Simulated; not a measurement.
**NbS2Br2 (layers cut from the bulk crystal): band gap by G0W0 on PBEsol**

Wanted: the gap of NbS2Br2 (layers cut from the bulk crystal) with a many-body correction, and the time that it takes.

Main program and level: unnamed code; PBEsol, then G0W0 on it, plane waves, PAW.

### 1. Set-up

The cell holds 10 atoms: 4 S, 4 Br and 2 Nb. Cell: a = 6.623 Å, b = 6.672 Å, c = 35.300 Å, α = 90.0°, β = 90.0°, γ = 120.2°. It derives from NbS2Br2. Vacuum lies along c.

The start is a generated structure, not a measured one. At the settings of the band run the largest force is still 0.05 eV/Å. The default PAW set here is soft_2. Its files were made with PBE. The Coulomb interaction is cut off across the vacuum.

### 2. Relaxing the structure

The structure is relaxed first.

This step: DFT, PBEsol-D3(BJ), plane waves, PAW.

input.yaml reads:

```yaml
crystal:
  lattice:
    - [6.6229454432, 0.0, 0.0]
    - [-3.3551803692, 5.7670364597, 0.0]
    - [0.0, 0.0, 35.3]
  atoms:
    - { symbol: S, position: [0.08518278, 0.94585371, 0.4422839961] }
    - { symbol: Br, position: [0.49295234, 0.8057786, 0.4561825748] }
    - { symbol: Br, position: [0.67932968, 0.40012627, 0.4561940618] }
    - { symbol: S, position: [0.0860499, 0.19149933, 0.4752278308] }
    - { symbol: Nb, position: [0.33739176, 0.04207903, 0.499927777] }
    - { symbol: Nb, position: [0.83500867, 0.79163229, 0.500072223] }
    - { symbol: S, position: [0.08635053, 0.64221199, 0.5247721692] }
    - { symbol: Br, position: [0.49307076, 0.43358506, 0.5438059382] }
    - { symbol: Br, position: [0.6794481, 0.02793273, 0.5438174252] }
    - { symbol: S, position: [0.08721766, 0.88785761, 0.5577160039] }
  periodic: [true, true, false]
kpoints:
  mp_grid: { grid: [3, 3, 1] }
hamiltonian:
  xc: pbesol
  dispersion: d3bj
scf:
  occupations: { method: fermi_dirac, width: 0.02 }
relax:
  f_tol: 0.01
  max_steps: 100
  cell: {}
output:
  write_density: true
  write_potential: true
  elf: true
  volumetric_format: npy
```

The run is started by

```
dft run input.yaml --threads 4 --pin off --max-ram 17510MiB --backend cpu --events-out ev --progress --plain --runs-dir out
```

Numbers of over 12 decimals in the logs are rounded to 6 here.

Output:

```text
Engine: dft, aarch64-unknown-linux-gnu
Pseudopotentials: kind: paw
Pseudopotential: S, paw, valence charge 6, recommended cutoff 420 eV (normal), S.paw
Pseudopotential: Br, paw, valence charge 7, recommended cutoff 420 eV (normal), Br.paw
Pseudopotential: Nb, paw, valence charge 13, recommended cutoff 420 eV (normal), Nb.paw
Functional definition: PBEsol
  exchange = pbesol_x
  correlation = pbesol_c
Crystal: 10 atoms, lattice volume = 1348.275 Å³
Basis set: ecut = 420 eV, 26281 PW (Γ), exchange–correlation on 90×90×480 points (8 copies of the dense FFT grid, shifted against one another)
Bands: 49, of which v1, the nominal top of the filled ones, is band 39 counted from 1 (38 counted from 0)
Symmetry: 2 space group operations
Space group: P-1 (ITA 2), of the structure as read, at distance tolerance 1.1e-4 Å
k-points: 5 of 9
Non-local potential: S, projectors of the file, l = 0: 2, l = 1: 2, l = 2: 2
Non-local potential: Br, projectors of the file, l = 0: 2, l = 1: 2, l = 2: 2
Non-local potential: Nb, projectors of the file, l = 0: 3, l = 1: 2, l = 2: 2, l = 3: 1
PAW form: soft (Blöchl's): semilocal exchange-correlation on the pseudo side does not see the compensation charge
PAW frozen core: S, regenerated for the run's functional, and the local potential with it (the file was generated under x = pbe(κ = 0.804, μ = 0.219515), c = pbe(β = 0.066725))
PAW frozen core: Br, regenerated for the run's functional, and the local potential with it (the file was generated under x = pbe(κ = 0.804, μ = 0.219515), c = pbe(β = 0.066725))
PAW frozen core: Nb, regenerated for the run's functional, and the local potential with it (the file was generated under x = pbe(κ = 0.804, μ = 0.219515), c = pbe(β = 0.066725))
PAW one-centre angular grid: S, 110 points (default); XC on 64 Gauss nodes
PAW one-centre angular grid: Br, 110 points (default); XC on 64 Gauss nodes
PAW one-centre angular grid: Nb, 590 points (default); XC on 64 Gauss nodes
Initial density: superposition of atomic densities (neutral atoms: chi_scale 0, normalization atom), corrected by the library's trained network
Initial wavefunctions: pseudopotential atomic-orbital guess
Functional: x = pbesol(κ = 0.804, μ = 0.123457), c = pbesol(β = 0.046)
SCF iter   1: F=—  HF=-23487.130340 eV  |F-HF|=—  |Δ(HF+E_count)|=         —  Δρ=2.29e-3  dr2=5.37e-2  ethr=1.77e-3  ⟨swp⟩=13.4  Hψ=1561  notcnv=0
preconditioner: auto → Resta (q_TF=auto, 1.697 Å⁻¹)  ε∞=1.9  [insulator: Δε(μ)=1.669 eV  Ē_g=8.524 eV  σ=0.020 eV  W_gap=1.00  n_scr=108 (ndim 8)  ℏωp=8.0 eV  f_vac=0.792  D(μ)=0.00/eV (n_scr^D=0)  ε∞_Penn≈1.9  vacuum switching on, ρ_ref=5.3e-3 e/Å³]
SCF iter   2: F=—  HF=-23487.133323 eV  |F-HF|=—  |Δ(HF+E_count)|=   2.98e-3  Δρ=1.20e-3  dr2=1.82e-2  ethr=6.89e-5  ⟨swp⟩=3.8  Hψ=626  notcnv=0  defer=19
SCF iter   3: F=—  HF=-23487.139156 eV  |F-HF|=—  |Δ(HF+E_count)|=   5.83e-3  Δρ=8.89e-4  dr2=2.56e-2  ethr=2.33e-5  ⟨swp⟩=3.0  Hψ=507  notcnv=0  defer=19
SCF iter   4: F=—  HF=-23487.136933 eV  |F-HF|=—  |Δ(HF+E_count)|=   2.22e-3  Δρ=2.00e-4  dr2=4.02e-4  ethr=2.33e-5  ⟨swp⟩=2.8  Hψ=431  notcnv=0  defer=19
SCF iter   5: F=—  HF=-23487.137136 eV  |F-HF|=—  |Δ(HF+E_count)|=   2.03e-4  Δρ=5.17e-5  dr2=3.61e-5  ethr=5.16e-7  ⟨swp⟩=3.0  Hψ=495  notcnv=0  defer=19
SCF iter   6: F=—  HF=-23487.137100 eV  |F-HF|=—  |Δ(HF+E_count)|=   3.59e-5  Δρ=1.43e-5  dr2=3.29e-6  ethr=4.63e-8  ⟨swp⟩=2.8  Hψ=519  notcnv=0  defer=19
SCF iter   7: F=—  HF=-23487.137102 eV  |F-HF|=—  |Δ(HF+E_count)|=   2.19e-6  Δρ=6.53e-6  dr2=9.47e-7  ethr=4.22e-9  ⟨swp⟩=2.8  Hψ=491  notcnv=0  defer=19
SCF iter   8: F=-23487.137103 eV  HF=-23487.137103 eV  |F-HF|=8.02e-8  |Δ(HF+E_count)|=   4.87e-7  Δρ=1.78e-6  dr2=4.79e-8  ethr=1.28e-10  ⟨swp⟩=13.0  Hψ=2684  notcnv=0
SCF 1 converged in 8 iterations: F = -23487.137103 eV  dr2 = 4.79e-8
  greatest PAW one-centre occupation: 0.997 electrons in one spin orbital (limit 2), on the Nb atom at site 5 (counted from 0), in its partial waves of l = 0
relax step   1: F+E_penalty+E_count = -23487.13710292 eV  Δ(F+E_penalty+E_count) = +0.000e0 eV  max|allowed force component| = 3.825e-1 eV/Å  Δτ_max = 0.0000 Å  P = -2.535 N/m  Ω = 1348.275 Å³  fix = [c, alpha, beta]  reactions: c +0.000 N/m; alpha +0.000, beta +0.000 N/m/rad  (8 SCF iters, dr2 threshold 1.00e-7 eV, accepted)
[... from here on, the SCF cycles and remarks between the steps are left out ...]
relax step   2: F+E_penalty+E_count = -23487.30509706 eV  Δ(F+E_penalty+E_count) = -1.680e-1 eV  max|allowed force component| = 3.059e-1 eV/Å  Δτ_max = 0.0559 Å  P = +0.081 N/m  Ω = 1285.412 Å³  energy of the carried Pulay correction = +1.005e-3 eV  fix = [c, alpha, beta]  reactions: c +0.000 N/m; alpha +0.000, beta +0.000 N/m/rad  (7 SCF iters, dr2 threshold 1.00e-6 eV, accepted)
relax step   3: F+E_penalty+E_count = -23487.33219667 eV  Δ(F+E_penalty+E_count) = -2.710e-2 eV  max|allowed force component| = 1.316e-1 eV/Å  Δτ_max = 0.0734 Å  P = +0.195 N/m  Ω = 1259.519 Å³  energy of the carried Pulay correction = +1.433e-3 eV  fix = [c, alpha, beta]  reactions: c +0.000 N/m; alpha -0.000, beta -0.000 N/m/rad  (7 SCF iters, dr2 threshold 1.00e-6 eV, accepted)
relax step   4: F+E_penalty+E_count = -23487.34138711 eV  Δ(F+E_penalty+E_count) = -9.190e-3 eV  max|allowed force component| = 9.495e-2 eV/Å  Δτ_max = 0.0274 Å  P = +0.047 N/m  Ω = 1266.956 Å³  energy of the carried Pulay correction = +1.310e-3 eV  fix = [c, alpha, beta]  reactions: c +0.000 N/m; alpha +0.000, beta +0.000 N/m/rad  (6 SCF iters, dr2 threshold 1.00e-6 eV, accepted)
relax step   5: F+E_penalty+E_count = -23487.34165655 eV  Δ(F+E_penalty+E_count) = -2.694e-4 eV  max|allowed force component| = 2.490e-2 eV/Å  Δτ_max = 0.0156 Å  P = +0.021 N/m  Ω = 1267.620 Å³  energy of the carried Pulay correction = +1.299e-3 eV  fix = [c, alpha, beta]  reactions: c +0.000 N/m; alpha -0.000, beta -0.000 N/m/rad  (6 SCF iters, dr2 threshold 5.63e-7 eV, accepted)
relax step   6: F+E_penalty+E_count = -23487.34202830 eV  Δ(F+E_penalty+E_count) = -3.718e-4 eV  max|allowed force component| = 1.048e-2 eV/Å  Δτ_max = 0.0097 Å  P = +0.005 N/m  Ω = 1267.731 Å³  energy of the carried Pulay correction = +1.297e-3 eV  fix = [c, alpha, beta]  reactions: c -0.000 N/m; alpha -0.000, beta -0.000 N/m/rad  (6 SCF iters, dr2 threshold 3.88e-8 eV, accepted)
relax step   7: F+E_penalty+E_count = -23487.34204455 eV  Δ(F+E_penalty+E_count) = -1.625e-5 eV  max|allowed force component| = 4.758e-4 eV/Å  Δτ_max = 0.0009 Å  P = +0.002 N/m  Ω = 1267.964 Å³  energy of the carried Pulay correction = +1.293e-3 eV  fix = [c, alpha, beta]  reactions: c -0.000 N/m; alpha -0.000, beta -0.000 N/m/rad  (6 SCF iters, dr2 threshold 6.87e-9 eV, accepted)
relax step   8: F+E_penalty+E_count = -23487.34071919 eV  Δ(F+E_penalty+E_count) = +1.325e-3 eV  max|allowed force component| = 4.351e-4 eV/Å  Δτ_max = 0.0000 Å  P = +0.002 N/m  Ω = 1267.964 Å³  fix = [c, alpha, beta]  reactions: c -0.000 N/m; alpha -0.000, beta -0.000 N/m/rad  stress off target by 3.23e-3 N/m on what of the cell is left free  SCF on the basis re-selected at this cell (its energy is not comparable with the rows above)  (7 SCF iters)
basis re-selected at this cell: Δ(F+E_penalty+E_count) = +1.325e-3 eV, ΔP = +0.000 N/m vs the last step (what re-selecting the basis moved, of the pressure what is left beyond the Pulay correction that the steps carried, after the strain that the cell walked since its last selection, with what the two solves' SCF thresholds leave and, on support functions, any second-order correction that the steps lacked; it is no m [...]
WARN: The output density's exchange-correlation potential varies sharply where the density is thin. Do not read a vacuum level from v_tot or v_xc, or from such a field of the output density. On a cell that repeats whose density bears no net charge and no dipole along the vacuum's axis use v_es (v_loc + v_h of the components); under efield.dipole_correction with no amplitude use v_es + v_field, which holds any externa [...]
SCF converged after 7 iterations
Free energy (F): -23487.340719 eV
Harris-Foulkes:  -23487.340719 eV  (|F-HF|=5.09e-11)
Internal energy: -23487.340719 eV  (E = F + TS)
E sigma→0 (E₀):  -23487.340719 eV
Fermi energy:    -4.705879 eV
--- Per-component energies (eV) ---
  E_band       = -1391.152379
  E_kinetic    = 1752.073393
  E_local      = -115060.228028  (includes V_loc(G=0)·N_el)
  E_nonlocal   = 640.408495
  E_hartree    = 56375.082196
  E_xc         = -1779.909235
  E_vxc        = -1190.249033  (∫ρ·V_xc dr)
  E_paw        = -17183.320966  (= ΣΔE_a)
  E_vpaw       = -283.321782  (= ΣTr[D̂ρ^β])
  E_aug_tail   = 0.000014  (compensation charges beyond the density's cutoff)
  E_ewald      = 51769.494220
  E_disp       = -1.935104  (pairwise vdW)
  E_core_change = 0.994296  (= ΣΔE_core)
  E_smearing   = -0.000000  (= −TS)
  E_closure    = 0.000000  (closes the sum)
  Σ components = -23487.340719   (vs F -23487.340719, Δ=0.00e0)
--- Forces (eV/Å), atoms counted from 1 ---
  atom   1  S     -0.00014673     0.00026995     0.00036746
  atom   2  Br     0.00036820    -0.00013962    -0.00026287
  atom   3  Br    -0.00002914    -0.00041579    -0.00031090
  atom   4  S      0.00015839    -0.00028337    -0.00043505
  atom   5  Nb     0.00027976     0.00019327    -0.00002054
  atom   6  Nb    -0.00027976    -0.00019327     0.00002054
  atom   7  S     -0.00015839     0.00028337     0.00043505
  atom   8  Br     0.00002914     0.00041579     0.00031090
  atom   9  Br    -0.00036820     0.00013962     0.00026287
  atom  10  S      0.00014673    -0.00026995    -0.00036746
  max |Σ_I F_I| component: 0.00e0 eV/Å
--- 2D stress c σ (N/m, compression-positive) ---
        0.001391      -0.001031      -0.000000
       -0.001031       0.002649       0.000000
       -0.000000       0.000000       0.000000
  P = ½ c Tr σ = 0.0020 N/m
--- Band table (eV; the first three rows and the last of 5) ---
  k-point 0: bands = [... 35 lower, -6.8041, -6.5040, -6.4994, -5.6269, -3.7098, -3.1152, -3.0140, -2.6468, ... 6 higher]
  k-point 1: bands = [... 35 lower, -7.1177, -6.5405, -6.3388, -5.5658, -3.5983, -3.3157, -3.1979, -2.9048, ... 6 higher]
  k-point 2: bands = [... 35 lower, -6.6797, -6.6234, -6.4668, -5.5385, -3.8833, -3.2367, -3.1180, -2.8856, ... 6 higher]
  k-point 4: bands = [... 35 lower, -7.1177, -6.5405, -6.3388, -5.5658, -3.5983, -3.3157, -3.1979, -2.9048, ... 6 higher]
--- Relaxed structure (7 steps of the walk, 7 accepted, 1 SCFs on fresh bases) ---
  F+E_penalty+E_count = -23487.34071919 eV   max|allowed force component| = 4.351e-4 eV/Å   (the final SCF, on the basis selected at the relaxed cell)
  cell:  # Å, volume = 1267.9641 Å³
    - [6.441984, 0.027621, 0]
    - [-3.239454, 5.561980, 0]
    - [0, 0, 35.3]
  atoms:
    - { symbol: S, position: [0.086200, 0.948028, 0.442770] }
    - { symbol: Br, position: [0.492901, 0.804907, 0.456350] }
    - { symbol: Br, position: [0.679499, 0.398206, 0.456350] }
    - { symbol: S, position: [0.086201, 0.201678, 0.476266] }
    - { symbol: Nb, position: [0.340023, 0.043766, 0.500000] }
    - { symbol: Nb, position: [0.832377, 0.789945, 0.500000] }
    - { symbol: S, position: [0.086199, 0.632033, 0.523734] }
    - { symbol: Br, position: [0.492902, 0.435505, 0.543650] }
    - { symbol: Br, position: [0.679499, 0.028805, 0.543650] }
    - { symbol: S, position: [0.086201, 0.885683, 0.557230] }
```

Run time: 52 s. Hardware: 4 threads of Arm Neoverse V2, shared host; peak memory 2 GiB; 3.3 min of CPU time.

Step by step:

```csv
step,energy less that of the first step (eV),largest force component (eV/Å),volume (Å³)
1,0.0000,0.3825,1348.28
2,-0.1680,0.3059,1285.41
3,-0.1951,0.1316,1259.52
4,-0.2043,0.0949,1266.96
5,-0.2046,0.0249,1267.62
6,-0.2049,0.0105,1267.73
7,-0.2049,0.0005,1267.96
8*,-0.2036,0.0004,1267.96
```

Relaxation steps marked * repeat the geometry before them on a plane-wave basis chosen anew for their cell, so energy and pressure can jump there.

Forces are held to the 2 operations that the run works with; a distortion that breaks them can't arise in this run.

```csv
cell as run,before,after,change
a (Å),6.623,6.442,-2.7 %
b (Å),6.672,6.437,-3.5 %
γ (°),120.19,119.97,-0.2 %
```

The atoms that moved most (Å, along periodic axes as changes of fractional coordinates times the final cell, across vacuum about the mean position):

```csv
atom,dx,dy,dz,length
S4,-0.032,0.057,0.037,0.075
S7,0.032,-0.057,-0.037,0.075
S1,0.000,0.012,0.017,0.021
S10,0.000,-0.012,-0.017,0.021
Nb5,0.011,0.009,0.003,0.015
Nb6,-0.011,-0.009,-0.003,0.015
Br3,0.007,-0.011,0.006,0.014
Br8,-0.007,0.011,-0.006,0.014
```

The program's warnings for this run: xc potential rough in thin density.

(Part 1 of 3 ends here.)

[Paths, hosts, dates, memory and timing lines, banners, echoed tables and standing remarks are left out of the program output.]

[Logs are printed without paths, hosts, clocks, repeated set-up lines and the standing remarks that a program may print on its own settings, such as how far it seeks lower states.]

[Runs of the session that timed out or met a known fault of the program may be left out.]

[Cells called generated may have been cut or substituted from an entry of the Crystallography Open Database or the Materials Project.]

[Hosts, paths, dates, database ids (printed as entryN), source tags and the programs' standing remarks are cut or masked in the printed files.]
